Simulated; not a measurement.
# Angle-resolved view of the (110) face of fcc Al (12-atom slab), part 3 of 3

Wanted: the bands by layer, the work function or ionisation potential, and valence spectra of the (110) face of fcc Al (12-atom slab).

Measurements to set the runs against:
- Work function, clean Al(110): 4.28 eV (quoted literature experimental value). Quoted in “Microstructure, Corrosion and Mechanical Properties of TiC Particles/Al-5Mg Composite Fillers for Tungsten Arc Welding of 5083 Aluminum Alloy”, 2019, pmc:6766326.

DFT, PBEsol, plane-wave PAW, default files, scalar-relativistic.

So far, work function, upper face (eV): step 2 (relaxation) 4.06.

**3. Layer-resolved bands, DOS and potential (continued)**

Sums over each group's atoms; left-over states aren't shared out by site. Site centres, by row:

| group | element | shell | occupied states | centre of occupied part (eV) | centre up to the window's top (eV) |
| --- | --- | --- | --- | --- | --- |
| layer 1 | Al | 3s | 1.081 | -4.355 | -3.276 |
| layer 1 | Al | 3p | 1.844 | -3.249 | -1.781 |
| layer 2 | Al | 3s | 0.931 | -4.917 | -3.531 |
| layer 2 | Al | 3p | 2.04 | -4.211 | -3.015 |
| layer 3 | Al | 3s | 0.9265 | -4.837 | -3.506 |
| layer 3 | Al | 3p | 2.026 | -4.348 | -3.175 |
| middle | Al | 3s | 1.862 | -4.795 | -3.478 |
| middle | Al | 3p | 4.045 | -4.314 | -3.13 |
| other layers | Al | 3s | 6.667 | -4.743 | -3.444 |
| other layers | Al | 3p | 14.05 | -4.156 | -2.921 |

Shapes are the site's partial DOS without matrix elements, which overweights lines from ligand s bands. Emission peaks, by row:

| line | energy (eV) | height (%) |
| --- | --- | --- |
| Al K-beta | -3.55 | 87.44 |
| Al K-beta | -2.2 | 100 |
| Al K-beta | -0.9 | 94.12 |
| Al K-beta, E along x | -3.6 | 87.08 |
| Al K-beta, E along x | -2.25 | 96.81 |
| Al K-beta, E along x | -1.5 | 93.59 |
| Al K-beta, E along x | -0.85 | 91.81 |
| Al K-beta, E along y | -3.55 | 92.12 |
| Al K-beta, E along y | -2.75 | 98.15 |
| Al K-beta, E along y | -2.1 | 102.4 |
| Al K-beta, E along z | -2.3 | 101.7 |
| Al K-beta, E along z | -1.5 | 102.3 |
| Al K-beta, E along z | -0.9 | 105.5 |
| Al L2,3 | -6.15 | 67.21 |
| Al L2,3 | -4.85 | 82.15 |
| Al L2,3 | -3.6 | 88.57 |
| Al L2,3 | -2.8 | 82 |
| Al L2,3 | -2.2 | 77.68 |
| Al L2,3 | -1.45 | 81.54 |
| Al L2,3 | -0.85 | 97.81 |
| Al L2,3 | -0.15 | 100 |

Broadened DOS, unweighted empty DOS against E, zero at the Fermi level:

| E (eV) | broadened DOS, unweighted empty DOS (states/eV/cell) |
| --- | --- |
| -0.925 | 4.9e-5 |
| -0.825 | 3.6e-4 |
| -0.725 | 0.00220 |
| -0.625 | 0.0109 |
| -0.525 | 0.0438 |
| -0.425 | 0.145 |
| -0.325 | 0.396 |
| -0.225 | 0.897 |
| -0.125 | 1.70 |
| -0.025 | 2.75 |
| 0.075 | 3.83 |
| 0.175 | 4.71 |
| 0.275 | 5.26 |
| 0.375 | 5.49 |
| 0.475 | 5.48 |
| 0.575 | 5.34 |
| 0.675 | 5.16 |
| 0.775 | 5.01 |
| 0.875 | 4.93 |
| 0.975 | 4.96 |
| 1.075 | 5.10 |
| 1.175 | 5.32 |
| 1.275 | 5.59 |
| 1.375 | 5.88 |

The spectra weight each projected shell by its atomic cross section (Dirac–Hartree–Slater) and angular factor, for unpolarised light with the analyser at 90° from the beam. Broadening, on top of any smearing of the DOS itself: a Gaussian of 0.35 eV and a Lorentzian of 0.1 eV plus 0.05 times the binding energy (full widths), Fermi edge at 77 K. Each atom is damped by exp[−depth/(λ cos θ)], θ = 45° from the normal, λ from the universal curve. Curves are cut 10 eV under the photon energy, above any shell that the free atom's threshold puts out of reach, or at the lower edge of the window: 11.2 eV at 21.2 eV, 12.8 eV at 60 eV, 12.8 eV at 250 eV, 12.8 eV at 1486.7 eV and 12.8 eV at 5950 eV. Dipole terms alone, which is rough above 3 keV; no background, satellites or final-state effects.

How the area divides among the shells (%):

| shell | 21.2 eV | 60 eV | 250 eV | 1486.7 eV | 5950 eV |
| --- | --- | --- | --- | --- | --- |
| Al 3s | 63.0 | 41.7 | 51.2 | 83.6 | 95.4 |
| Al 3p | 37.0 | 58.3 | 48.8 | 16.4 | 4.6 |

Regions along c: top from 21.6 to 27.6 Å, middle from 13.9 to 17.9 Å.

States with weight above 0.08 nearest the zero at X of the zone, within the window kept, -8.0 to 1.8 eV (levels that the program groups as degenerate share a row):

| E (eV) | weight, total | weight, top | weight, middle |
| --- | --- | --- | --- |
| -7.90 | 2.00 | 0.40 | 0.63 |
| -7.14 | 2.00 | 0.43 | 0.39 |
| -6.17 | 2.00 | 0.38 | 0.42 |
| -4.93 | 2.00 | 0.34 | 0.54 |
| -3.61 | 2.00 | 0.38 | 0.33 |
| -2.15 | 2.00 | 0.42 | 0.45 |
| -0.58 | 2.00 | 0.45 | 0.39 |
| 1.09 | 2.00 | 0.46 | 0.37 |

States with weight above 0.08 nearest the zero at Γ of the zone, within the window kept, -8.0 to 1.8 eV (levels that the program groups as degenerate share a row):

| E (eV) | weight, total | weight, top | weight, middle |
| --- | --- | --- | --- |
| -1.53 | 1.00 | 0.04 | 0.44 |
| -1.32 | 1.00 | 0.23 | 0.19 |
| -1.27 | 1.00 | 0.24 | 0.15 |
| -1.19 | 1.00 | 0.12 | 0.07 |
| -0.62 | 1.00 | 0.20 | 0.31 |
| -0.41 | 1.00 | 0.19 | 0.20 |
| -0.02 | 1.00 | 0.27 | 0.16 |
| 0.50 | 1.00 | 0.20 | 0.24 |
| 0.76 | 1.00 | 0.15 | 0.29 |
| 1.15 | 1.00 | 0.18 | 0.23 |

States with weight above 0.08 nearest the zero at Y of the zone, within the window kept, -8.0 to 1.8 eV (levels that the program groups as degenerate share a row):

| E (eV) | weight, total | weight, top | weight, middle |
| --- | --- | --- | --- |
| -6.25 | 2.00 | 0.26 | 0.14 |
| -5.71 | 2.00 | 0.40 | 0.64 |
| -4.97 | 2.00 | 0.43 | 0.37 |
| -4.04 | 2.00 | 0.36 | 0.47 |
| -2.88 | 2.00 | 0.39 | 0.46 |
| -1.20 | 2.00 | 0.38 | 0.34 |
| 0.10 | 2.00 | 0.44 | 0.47 |
| 1.30 | 2.00 | 0.09 | 0.81 |
| 1.56 | 2.00 | 0.47 | 0.36 |
| 1.59 | 2.00 | 0.27 | 0.14 |

States with weight above 0.08 nearest the zero at S of the zone, within the window kept, -8.0 to 1.8 eV (levels that the program groups as degenerate share a row):

| E (eV) | weight, total | weight, top | weight, middle |
| --- | --- | --- | --- |
| -3.69 | 2.00 | 0.42 | 0.64 |
| -3.43 | 2.00 | 0.37 | 0.62 |
| -2.98 | 2.00 | 0.46 | 0.38 |
| -2.68 | 2.00 | 0.37 | 0.37 |
| -2.10 | 2.00 | 0.39 | 0.40 |
| -1.73 | 2.00 | 0.27 | 0.62 |
| -1.07 | 2.00 | 0.32 | 0.53 |
| -0.30 | 2.00 | 0.52 | 0.33 |
| 0.75 | 2.00 | 0.29 | 0.44 |
| 0.94 | 2.00 | 0.59 | 0.17 |

The largest force component on a free atom is 0.070 eV/Å, so the geometry isn't quite at rest for these settings. At the Fermi level the DOS is 5.77 states/eV a cell, and on the broadened curves Al 3p holds 63 % of the total there.

**4. Results**

```json
{
 "work function": "4.09 eV"
}
```

In words: The Fermi level of the (110) face of fcc Al (12-atom slab) lies 4.09 eV below the vacuum. No level with weight over 0.3 between −3.0 and 1.9 eV at the labelled points has over 36 % of its weight in the top region and under 6 % in the middle, the test used here for a surface state; levels near these limits can still be surface states of a thicker slab. At 21.2 eV the valence spectrum has its highest listed peaks within 10.8 eV at 0.8 eV (Al 3s), 2.2 eV (Al 3s), 2.8 eV (Al 3s), 3.6 eV (Al 3s) and 4.8 eV (Al 3s). At 1486.7 eV the valence spectrum has its highest listed peaks within 12.4 eV at 0.3 eV (Al 3s), 0.8 eV (Al 3s), 2.2 eV (Al 3s), 2.9 eV (Al 3s) and 3.6 eV (Al 3s). The shell named is the one with most of the intensity, cross sections included, not always the one with most states there. In the main run, from 1486.7 eV towards hard X-rays the Al 3s share grows by 12 points, as its cross section falls more slowly with photon energy than those of the shells it gains on. Against experiment, the work function is 4.09 eV here and 4.28 eV measured (quoted in “Microstructure, Corrosion and Mechanical Properties of TiC Particles/Al-5Mg Composite Fillers for Tungsten Arc Welding of 5083 Aluminum Alloy”, 2019, pmc:6766326), 0.19 eV lower in the calculation.

Wall times of the underlying runs (PBEsol, Al, 12 atoms, cutoff 420 eV), all on 4 threads of AMD EPYC 7R13 (Zen 3), shared host:

| run | k-mesh | wall time |
| --- | --- | --- |
| relaxation of atoms | 8×10×1 | 30 s |
| SCF, states at listed k-points, fields at the nuclei and DOS | 10×14×1 | 26 s |

[Logs are printed without paths, hosts, clocks, repeated set-up lines and the standing remarks that a program may print on its own settings, such as how far it seeks lower states.]

[Hosts, paths, dates, database ids (printed as entryN), source tags and the programs' standing remarks are cut or masked in the printed files.]

[Maps of the electrostatic potential energy from the program leave out the sawtooth potential of an applied field or a dipole correction, so their vacuum need not be flat; work functions include it.]
